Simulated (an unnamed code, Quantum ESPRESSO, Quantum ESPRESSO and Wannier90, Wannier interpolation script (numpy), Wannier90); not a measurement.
# CrTe: intrinsic Hall effects

Aim: the intrinsic anomalous Hall and Nernst conductivities of CrTe, and how far they are converged.

Calculated with Quantum ESPRESSO and Wannier90; PBE, plane waves, spinors with spin–orbit coupling; Wannier interpolation.

## 1. The structure

It takes space group P6_3/mmc (No. 194, hexagonal). The conventional cell has a = 3.981 Å, b = 3.981 Å, c = 6.211 Å, α = 90.00°, β = 90.00°, γ = 120.00°. Nearest to Cr lie 6 Te at 2.77 Å and 2 Cr at 3.11 Å. Te has 6 Cr at 2.77 Å nearest. Farther neighbours and most contacts between anions are not listed.

The cell is taken from the Crystallography Open Database. 

## 2. Self-consistent run

Anomalous and spin Hall currents need spin–orbit coupling here, so the states are spinors from the start. The run fixes the density and the energy scale for the windows of the Wannier step. With the coupling on, the direction of the moments lowers the symmetry and decides which components may be finite.

Starting order: parallel moments, majority spin along (1.00, 0.00, 0.00).

Contents of scf.in:

```
&control
  calculation = 'scf', prefix = 'w', outdir = './tmp', pseudo_dir = './pseudo'
/
&system
  ibrav = 0, nat = 4, ntyp = 2
  ecutwfc = 80
  occupations = 'smearing', smearing = 'fd', degauss = 0.003675
  nbnd = 79
  noncolin = .true., lspinorb = .true.
  starting_magnetization(1) = 0.321, angle1(1) = 90.0000, angle2(1) = 0.0000
/
&electrons
  conv_thr = 1e-09, mixing_beta = 0.4, mixing_mode = 'plain', electron_maxstep = 100
/
CELL_PARAMETERS angstrom
 3.98100000 0.00000000 0.00000000
 -1.99050000 3.44764713 0.00000000
 0.00000000 0.00000000 6.21100000
ATOMIC_SPECIES
 Cr 1.0 Cr.upf
 Te 1.0 Te.upf
ATOMIC_POSITIONS crystal
 Cr 0.00000000 0.00000000 0.00000000
 Cr 0.00000000 0.00000000 0.50000000
 Te 0.33333333 0.66666667 0.25000000
 Te 0.66666667 0.33333333 0.75000000
K_POINTS automatic
 6 6 4 0 0 0
```

Command:

```console
> OMP_NUM_THREADS=1 mpirun -n 4 pw.x -nk 4 -in scf.in > scf.out
```

What it wrote:

```text
[excerpt: banner, timings and solver notes left out]
Program PWSCF v.7.5 starts
     bravais-lattice index     =            0
     lattice parameter (alat)  =       7.5230  a.u.
     unit-cell volume          =     575.2718 (a.u.)^3
     number of atoms/cell      =            4
     number of atomic types    =            2
     number of electrons       =        60.00
     number of Kohn-Sham states=           79
     kinetic-energy cutoff     =      80.0000  Ry
     charge density cutoff     =     320.0000  Ry
     scf convergence threshold =      1.0E-09
     mixing beta               =       0.4000
     number of iterations used =            8  plain     mixing
     Exchange-correlation= PBE
                           (   1   4   3   4   0   0   0)
     Noncollinear calculation with spin-orbit
     celldm(1)=   7.523000  celldm(2)=   0.000000  celldm(3)=   0.000000
     celldm(4)=   0.000000  celldm(5)=   0.000000  celldm(6)=   0.000000
     crystal axes: (cart. coord. in units of alat)
               a(1) = (   1.000000   0.000000   0.000000 )
               a(2) = (  -0.500000   0.866025   0.000000 )
               a(3) = (   0.000000   0.000000   1.560161 )
     reciprocal axes: (cart. coord. in units 2 pi/alat)
               b(1) = (  1.000000  0.577350 -0.000000 )
               b(2) = (  0.000000  1.154701  0.000000 )
               b(3) = (  0.000000 -0.000000  0.640960 )
     PseudoPot. # 1 for Cr read from file:
     ./pseudo/Cr.upf
     Pseudo is Norm-conserving + core correction, Zval = 14.0
     Generated using ONCVPSP code by D. R. Hamann
     PseudoPot. # 2 for Te read from file:
     ./pseudo/Te.upf
     Pseudo is Norm-conserving + core correction, Zval = 16.0
     Generated using ONCVPSP code by D. R. Hamann
     atomic species   valence    mass     pseudopotential
     Cr               14.00     1.00000     Cr( 1.00)
     Te               16.00     1.00000     Te( 1.00)
      8 Sym. Ops., with inversion, found ( 4 have fractional translation)
   Cartesian axes
     site n.     atom                  positions (alat units)
         1        Cr     tau(   1) = (   0.0000000   0.0000000   0.0000000  )
         2        Cr     tau(   2) = (   0.0000000   0.0000000   0.7800804  )
         3        Te     tau(   3) = (  -0.0000000   0.5773503   0.3900402  )
         4        Te     tau(   4) = (   0.5000000   0.2886751   1.1701206  )
     number of k points=    39  Fermi-Dirac smearing, width (Ry)=  0.0037
                       cart. coord. in units 2pi/alat
[... cut ...]
   -30.3848 -30.3848 -27.2894 -27.2894 -26.9453 -26.9453 -26.6757 -26.6757
   -24.7044 -24.7044 -24.7022 -24.7022 -24.6997 -24.6997 -24.6924 -24.6924
   -23.2452 -23.2452 -23.2430 -23.2430 -23.2380 -23.2380 -23.2348 -23.2348
   -23.2329 -23.2329 -23.2223 -23.2223   1.7356   1.7356   1.7405   1.7405
     7.3912   7.3912   7.7887   7.7887   9.1512   9.1512   9.6408   9.6408
    10.0034  10.0034  10.8870  10.8870  11.5735  11.5735  12.1263  12.1263
    12.1998  12.1998  13.0267  13.0267  14.3972  14.3972  14.8035  14.8035
    15.2596  15.2596  15.6637  15.6637  16.0683  16.0683  16.9932  16.9932
    17.0737  17.0737  17.9566  17.9566  19.2004  19.2004  19.8362
          k = 0.5000-0.0962 0.3205 (  6954 PWs)   bands (ev):
   -59.2658 -59.2658 -55.5952 -55.5952 -31.1196 -31.1196 -30.8106 -30.8106
   -30.3845 -30.3845 -27.2892 -27.2892 -26.9458 -26.9458 -26.6755 -26.6755
   -24.7044 -24.7044 -24.7021 -24.7021 -24.6997 -24.6997 -24.6924 -24.6924
   -23.2453 -23.2453 -23.2431 -23.2431 -23.2377 -23.2377 -23.2345 -23.2345
   -23.2332 -23.2332 -23.2223 -23.2223   1.7356   1.7356   1.7405   1.7405
     7.3912   7.3912   7.7886   7.7886   9.1492   9.1492   9.6506   9.6506
     9.9929   9.9929  10.8906  10.8906  11.5735  11.5735  12.1296  12.1296
    12.1954  12.1954  13.0269  13.0269  14.3975  14.3975  14.8032  14.8032
    15.2597  15.2597  15.6638  15.6638  16.0687  16.0687  16.9894  16.9894
    17.0770  17.0770  17.9569  17.9569  19.2002  19.2002  19.8357
     the Fermi energy is    13.6890 ev
!    total energy              =    -775.23097863 Ry
     estimated scf accuracy    <          7.8E-11 Ry
     smearing contrib. (-TS)   =      -0.00123576 Ry
     internal energy E=F+TS    =    -775.22974287 Ry
     The total energy is F=E-TS. E is the sum of the following terms:
     one-electron contribution =    -328.22725156 Ry
     hartree contribution      =     190.83922043 Ry
     xc contribution           =    -151.89942089 Ry
     ewald contribution        =    -485.94229085 Ry
     total magnetization       =     7.51    -0.00     0.00 Bohr mag/cell
     absolute magnetization    =     7.96 Bohr mag/cell
     convergence has been achieved in  11 iterations
     XML data file, charge density, pseudopotentials, collected wavefunctions
     Called by init_run:
     Called by electrons:
     Called by c_bands:
     Called by *egterg:
     Called by h_psi:
                                        0.00s GPU  (     617 calls)
     General routines
     Parallel routines
=------------------------------------------------------------------------------=
   JOB DONE.
=------------------------------------------------------------------------------=
=------------------------------------------------------------------------------=
   JOB DONE.
=------------------------------------------------------------------------------=
```

Elapsed: 5.1 min, on 4 MPI ranks of Arm Neoverse V1, shared host; 21 min of CPU time.

Read from the output:

- Fermi energy: 13.69 eV
- magnetization: 7.51, 0, 0 μB
- absolute magnetization: 7.96 μB

Spin moment in the sphere by atom:

```
atom  x (μB)  y (μB)  z (μB)  size
 Cr1    3.50    0.00    0.00  3.50
 Cr2    3.50    0.00    0.00  3.50
 Te3   -0.08    0.00    0.00  0.08
 Te4   -0.08    0.00    0.00  0.08
```

The run ends ferromagnetic, in the typed pattern.

## 3. Reference path

A path that lies mostly off the mesh serves as the test of the interpolation.

Contents of bands.in:

```
&control
  calculation = 'bands', prefix = 'w', outdir = './tmp', pseudo_dir = './pseudo', verbosity = 'low'
/
&system
  ibrav = 0, nat = 4, ntyp = 2
  ecutwfc = 80
  occupations = 'smearing', smearing = 'fd', degauss = 0.003675
  nbnd = 79
  noncolin = .true., lspinorb = .true.
  starting_magnetization(1) = 0.321, angle1(1) = 90.0000, angle2(1) = 0.0000
/
&electrons
  conv_thr = 1e-09, mixing_beta = 0.4, mixing_mode = 'plain', electron_maxstep = 100, diago_full_acc = .true.
/
CELL_PARAMETERS angstrom
 3.98100000 0.00000000 0.00000000
 -1.99050000 3.44764713 0.00000000
 0.00000000 0.00000000 6.21100000
ATOMIC_SPECIES
 Cr 1.0 Cr.upf
 Te 1.0 Te.upf
ATOMIC_POSITIONS crystal
 Cr 0.00000000 0.00000000 0.00000000
 Cr 0.00000000 0.00000000 0.50000000
 Te 0.33333333 0.66666667 0.25000000
 Te 0.66666667 0.33333333 0.75000000
K_POINTS crystal_b
6
 0.00000000 0.00000000 0.00000000 10
 0.50000000 0.00000000 0.00000000 10
 0.33333333 0.33333333 0.00000000 10
 0.00000000 0.00000000 0.00000000 10
 0.00000000 0.00000000 0.50000000 10
 0.50000000 0.00000000 0.50000000 10
```

Command:

```console
> OMP_NUM_THREADS=1 mpirun -n 4 pw.x -nk 4 -in bands.in > bands.out
```

What it wrote:

```text
[excerpt: banner, timings and solver notes left out]
[banner, memory and clock lines left out]
     bravais-lattice index     =            0
     lattice parameter (alat)  =       7.5230  a.u.
     unit-cell volume          =     575.2718 (a.u.)^3
     number of atoms/cell      =            4
     number of atomic types    =            2
     number of electrons       =        60.00
     number of Kohn-Sham states=           79
     kinetic-energy cutoff     =      80.0000  Ry
     charge density cutoff     =     320.0000  Ry
     Exchange-correlation= PBE
[...]
-23.2456 -23.2456 -23.2430 -23.2430 -23.2376 -23.2376 -23.2345 -23.2345
   -23.2331 -23.2331 -23.2222 -23.2222   1.7487   1.7487   1.7553   1.7553
     7.0543   7.0543   7.4520   7.4520   9.7390   9.7390   9.9492   9.9492
    10.4501  10.4501  10.7961  10.7961  11.4729  11.4729  12.0955  12.0955
    12.2200  12.2200  13.5544  13.5544  14.0775  14.0775  14.3587  14.3587
    15.5775  15.5775  15.6465  15.6465  15.9923  15.9923  16.0923  16.0923
    16.6603  16.6603  17.1079  17.1079  18.5804  18.5804  20.1070
     XML data file, pseudopotentials, collected wavefunctions
                                        0.00s GPU  (     591 calls)
                                        0.00s GPU  (     591 calls)
```

Wall time 5 min (4 MPI ranks).

## 4. Non-self-consistent run

This interface needs every point of a uniform mesh, without symmetry, and many empty states for the outer window.

Contents of nscf.in:

```
&control
  calculation = 'nscf', prefix = 'w', outdir = './tmp', pseudo_dir = './pseudo', verbosity = 'low'
/
&system
  ibrav = 0, nat = 4, ntyp = 2
  ecutwfc = 80
  occupations = 'smearing', smearing = 'fd', degauss = 0.003675
  nbnd = 98
  noncolin = .true., lspinorb = .true.
  starting_magnetization(1) = 0.321, angle1(1) = 90.0000, angle2(1) = 0.0000
  nosym = .true., noinv = .true.
/
&electrons
  conv_thr = 1e-09, mixing_beta = 0.4, mixing_mode = 'plain', electron_maxstep = 100, diago_full_acc = .true.
/
CELL_PARAMETERS angstrom
 3.98100000 0.00000000 0.00000000
 -1.99050000 3.44764713 0.00000000
 0.00000000 0.00000000 6.21100000
ATOMIC_SPECIES
 Cr 1.0 Cr.upf
 Te 1.0 Te.upf
ATOMIC_POSITIONS crystal
 Cr 0.00000000 0.00000000 0.00000000
 Cr 0.00000000 0.00000000 0.50000000
 Te 0.33333333 0.66666667 0.25000000
 Te 0.66666667 0.33333333 0.75000000
K_POINTS crystal
48
 0.0000000000 0.0000000000 0.0000000000 0.02083333
 0.0000000000 0.0000000000 0.3333333333 0.02083333
 0.0000000000 0.0000000000 0.6666666667 0.02083333
 ... (the rest of the uniform mesh)
```

Command:

```console
> OMP_NUM_THREADS=1 mpirun -n 4 pw.x -nk 4 -in nscf.in > nscf.out
```

What it wrote:

```text
[excerpt: banner, timings and solver notes left out]
[banner, memory and clock lines left out]
     bravais-lattice index     =            0
     lattice parameter (alat)  =       7.5230  a.u.
     unit-cell volume          =     575.2718 (a.u.)^3
     number of atoms/cell      =            4
     number of atomic types    =            2
     number of electrons       =        60.00
     number of Kohn-Sham states=           98
     kinetic-energy cutoff     =      80.0000  Ry
     charge density cutoff     =     320.0000  Ry
[...]
15.1612  15.3890  15.5551  15.7066  15.9559  16.2204  16.7648  17.1428
    17.2945  17.4216  18.4575  18.6812  19.1338  19.2541  19.9945  20.1260
    20.2309  20.6405  20.8932  21.2388  21.4645  22.0835  22.3634  22.7782
    24.1554  24.7473  25.7725  26.1494  26.1986  26.4784  26.9979  27.0299
    27.6526  27.8861
     the Fermi energy is    13.7460 ev
     (compare with:    13.6890 eV, computed in scf)
     XML data file, pseudopotentials, collected wavefunctions
                                        0.00s GPU  (     494 calls)
                                        0.00s GPU  (     494 calls)
```

Elapsed: 5.3 min, on 4 MPI ranks; 21 min of CPU time.

## 5. Overlaps, projections and spin matrices

Overlaps between neighbouring points give spreads and the position operator; the spin matrices serve the spin current.

Contents of pw2wan.in:

```
&inputpp
  outdir = './tmp', prefix = 'w', seedname = 'w'
  write_mmn = .true., write_amn = .true., write_spn = .true., spn_formatted = .true.
/
```

Command:

```console
> OMP_NUM_THREADS=1 mpirun -n 4 pw2wannier90.x -in pw2wan.in > pw2wannier90.out
```

What it wrote:

```text
[excerpt: banner, timings and solver notes left out]
[banner, memory and clock lines left out]
     Reading nscf_save data
     ./tmp/w.save/
     IMPORTANT: XC functional enforced from input :
     Exchange-correlation= PBE
                           (   1   4   3   4   0   0   0)
     Any further DFT definition will be discarded
     Please, verify this is what you really want
     Reading collected, re-writing distributed wavefunctions
      Spin CASE ( non-collinear )
  Wannier mode is: standalone
  -----------------
  *** Reading nnkp
  -----------------
[...]
0.000000    0.000000    0.000000  2  1  1    1.000000
[... cut ...]
  *** Compute  A projections
  Number of local k points =       48
  AMN calculated
  ---------------
  *** Compute  M
  ---------------
  Number of local k points =       48
  MMN calculated
  ------------------
  *** Compute  Spin
  ------------------
  Number of local k points =       48
  SPIN calculated
  *** Orbital terms are not computed
  *** SHC terms are not computed
  ----------------
  *** Write bands
  ----------------
  *** Plot info is not printed
  *** Parity info is not printed
  ------------
  *** Stop pp
  ------------
     Internal routines:
     Internal routines:
```

Wall time 55 s (4 MPI ranks).

## 6. Wannier90

The subspace is chosen for smoothness across the zone with the frozen states kept; with no localisation steps the functions are the projections of the trial orbitals on that subspace.

Contents of w.win:

```
num_wann = 40
num_bands = 62
exclude_bands = 1-36
dis_win_max = 23.73
dis_froz_max = 16.69
dis_num_iter = 40
dis_conv_tol = 1e-7
dis_mix_ratio = 0.8
num_iter = 0
conv_tol = 1e-6
conv_window = 4
num_print_cycles = 50
guiding_centres = true
spinors = true
spn_formatted = true
write_u_matrices = true
begin projections
f=0.000000,0.000000,0.000000:s;d
f=0.000000,0.000000,0.500000:s;d
f=0.333333,0.666667,0.250000:s;p
f=0.666667,0.333333,0.750000:s;p
end projections
begin unit_cell_cart
ang
 3.98100000 0.00000000 0.00000000
 -1.99050000 3.44764713 0.00000000
 0.00000000 0.00000000 6.21100000
end unit_cell_cart
begin atoms_frac
Cr 0.00000000 0.00000000 0.00000000
Cr 0.00000000 0.00000000 0.50000000
Te 0.33333333 0.66666667 0.25000000
Te 0.66666667 0.33333333 0.75000000
end atoms_frac
mp_grid = 4 4 3
begin kpoints
 0.0000000000 0.0000000000 0.0000000000
 0.0000000000 0.0000000000 0.3333333333
 0.0000000000 0.0000000000 0.6666666667
 ... (the rest of the uniform mesh)
end kpoints
```

Command:

```console
> OMP_NUM_THREADS=1 mpirun -n 4 wannier90.x w > wannier90.out
```

What it wrote:

```text
[excerpt: banners, tables of k-points and intermediate centres left out]
                                    SYSTEM
                                    ------
                              Lattice Vectors (Ang)
                    a_1     3.981000   0.000000   0.000000
                    a_2    -1.990500   3.447647   0.000000
                    a_3     0.000000   0.000000   6.211000
                   Unit Cell Volume:      85.24649  (Ang^3)
                        Reciprocal-Space Vectors (Ang^-1)
                    b_1     1.578293   0.911228  -0.000000
                    b_2     0.000000   1.822456   0.000000
                    b_3     0.000000  -0.000000   1.011622
 *----------------------------------------------------------------------------*
 |   Site       Fractional Coordinate          Cartesian Coordinate (Ang)     |
 +----------------------------------------------------------------------------+
 | cr   1   0.00000   0.00000   0.00000   |    0.00000   0.00000   0.00000    |
 | cr   2   0.00000   0.00000   0.50000   |    0.00000   0.00000   3.10550    |
 | te   1   0.33333   0.66667   0.25000   |   -0.00000   2.29843   1.55275    |
 | te   2   0.66667   0.33333   0.75000   |    1.99050   1.14922   4.65825    |
 *----------------------------------------------------------------------------*
[... cut ...]
  WF centre and spread   22  (  0.000049,  0.000107,  3.105200 )     1.11543083
  WF centre and spread   23  ( -0.000091,  0.000086,  3.104996 )     1.11193978
  WF centre and spread   24  (  0.000111,  0.000088,  3.104988 )     1.11209375
  WF centre and spread   25  ( -0.000105,  2.298816,  1.552851 )     1.65747613
  WF centre and spread   26  (  0.000069,  2.298812,  1.552862 )     1.65746009
  WF centre and spread   27  ( -0.001374,  2.295300,  1.542339 )     3.26348135
  WF centre and spread   28  (  0.000727,  2.294324,  1.552016 )     3.26399703
  WF centre and spread   29  ( -0.000840,  2.227442,  1.546541 )     2.85391345
  WF centre and spread   30  (  0.000949,  2.227435,  1.546392 )     2.85394579
  WF centre and spread   31  ( -0.001697,  2.370483,  1.547946 )     2.88878284
  WF centre and spread   32  (  0.001741,  2.370502,  1.547748 )     2.88886631
  WF centre and spread   33  (  1.990425,  1.148835,  4.658357 )     1.65741635
  WF centre and spread   34  (  1.990611,  1.148832,  4.658346 )     1.65737645
  WF centre and spread   35  (  1.989274,  1.153798,  4.647858 )     3.26480700
  WF centre and spread   36  (  1.991131,  1.152783,  4.657512 )     3.26475889
  WF centre and spread   37  (  1.989486,  1.220374,  4.651951 )     2.85335230
  WF centre and spread   38  (  1.991344,  1.220386,  4.652046 )     2.85331847
  WF centre and spread   39  (  1.988748,  1.077068,  4.653325 )     2.88857395
  WF centre and spread   40  (  1.992190,  1.077087,  4.653474 )     2.88847465
  Sum of centres and spreads ( 15.922715, 27.570115, 86.450017 )    90.70516190
         Spreads (Ang^2)       Omega I      =    59.079106440
        ================       Omega D      =     1.362900936
                               Omega OD     =    30.263154601
    Final Spread (Ang^2)       Omega Total  =    90.705161977
 Writing checkpoint file w.chk... done
 *---------------------------------------------------------------------------*
 |                               PLOTTING                                    |
 *---------------------------------------------------------------------------*
 *===========================================================================*
 *===========================================================================*
 All done: wannier90 exiting
```

Wannier90's subspace iteration was stopped at its cap, which is common practice; the check of the interpolation is the first test of the model.

Numbers from this step:

| Item | Value |
| --- | --- |
| gauge-invariant spread | 59.08 Å² |
| diagonal spread | 1.363 Å² |
| off-diagonal spread | 30.26 Å² |
| total spread | 90.71 Å² |

[end of part 1 of 4]

[Logs and program files are shortened in this print: banners, set-up blocks, solver, clock and traceback lines can be left out without a mark of their own.]

[Logs are printed without paths, hosts, clocks, repeated set-up lines and the standing remarks that a program may print on its own settings, such as how far it seeks lower states.]

[Hosts, paths, dates, database ids (printed as entryN), source tags and the programs' standing remarks are cut or masked in the printed files.]

[Where a cell is said to come from a database of computed structures, the database is the Materials Project.]

[Lattice constants of own cells that a recipe calls measured were typed without a cited source.]
